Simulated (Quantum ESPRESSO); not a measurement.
# Aluminum: heat capacity C_V against temperature, fitted and tested on a withheld row

System: Aluminum, 1 Al in the cell, space group Fm-3m. Cell as run: a = 2.837, b = 2.837, c = 2.837 Å, angles 60.0, 60.0, 60.0°, 1 atoms. From the study “Aluminum (Fm-3m): electron-phonon coupling”.

Method: DFT PBEsol, scalar-relativistic, plane waves, PseudoDojo norm-conserving pseudopotentials (Quantum ESPRESSO 7.5). Settings shared by all rows: cutoff 40 Ry, 16×16×16 k-mesh, Marzari-Vanderbilt occupations, smearing width 0.02 Ry, 4×4×4 q-mesh, acoustic sum rule “crystal”, DOS mesh 19×19×19. These are harmonic frequencies at zero temperature: anharmonic shifts and linewidths and thermal expansion are left out.

Harmonic thermodynamic functions per atom, summed over the density of states scaled to three modes an atom; melting is ignored.

Results; the value marked ? is withheld:

| temperature (K) | heat capacity C_V (J/mol-atom/K) |
| --- | --- |
| 0 | 0.00 |
| 50 | 3.24 |
| 100 | 12.11 |
| 200 | 20.26 |
| 300 | 22.67 |
| 400 | ? |
| 500 | 24.09 |
| 600 | 24.34 |
| 700 | 24.50 |
| 800 | 24.60 |
| 900 | 24.67 |
| 1000 | 24.72 |

**Question.** Fit the rows given and predict the heat capacity C_V at temperature = 400 K.

**Law.** At high temperature the harmonic heat capacity approaches 3R as C_V = 3R (1 − Θ²/20T² + b/T⁴), a parabola in 1/T², with Θ the second-moment Debye temperature. Only rows above 0.85 × 3R are used. In symbols, C_V = c0 + c1 w + c2 w², w = 10⁴/T², with heat capacity C_V in J/mol-atom/K.

**Fit.** Least squares on 7 rows gives c0 = 24.9348, c1 = -21.598 and c2 = 10.9389.

| temperature (K) | w | computed | fit | computed − fit |
| --- | --- | --- | --- | --- |
| 300 | 0.11111 | 22.67 | 22.670 | 0.000 |
| 500 | 0.04 | 24.09 | 24.088 | 0.002 |
| 600 | 0.027778 | 24.34 | 24.343 | -0.003 |
| 700 | 0.020408 | 24.50 | 24.499 | 0.001 |
| 800 | 0.015625 | 24.60 | 24.600 | 0.000 |
| 900 | 0.012346 | 24.67 | 24.670 | 0.000 |
| 1000 | 0.01 | 24.72 | 24.720 | 0.000 |

The intercept, 24.93, stands against 3R = 24.94 J/(mol K). From the linear term, Θ = √(−20 × 10⁴ c1 / c0) = 416 K.

**Prediction.** At temperature = 400 K, w = 0.0625, so the law predicts 23.628 J/mol-atom/K. The computed value is 23.62 J/mol-atom/K, 0.008 below the prediction (under 0.1 % of it). The row lies between fitted rows, so this is an interpolation. The miss is 5.1 times the rms residual of the fit, 0.001.

Wall times in the study that this comes from, which may hold more runs than are used here (PBEsol, Al, 1 atom, k-mesh 16×16×16, cutoff 40 Ry, q-mesh 4×4×4), on shared hosts:

| program | run | hardware | wall time |
| --- | --- | --- | --- |
| Quantum ESPRESSO's ph.x | phonons by linear response | 4 MPI ranks of Intel Xeon at 2.70GHz | 7.7 min |
| Quantum ESPRESSO's matdyn.x | phonon density of states, Eliashberg function | 1 thread of Intel Xeon at 2.70GHz | 19 s |

Each time is that of one step. Some steps read the files of earlier runs, which need not all be listed here.

[Hosts, paths, dates, database ids (printed as entryN), source tags and the programs' standing remarks are cut or masked in the printed files.]
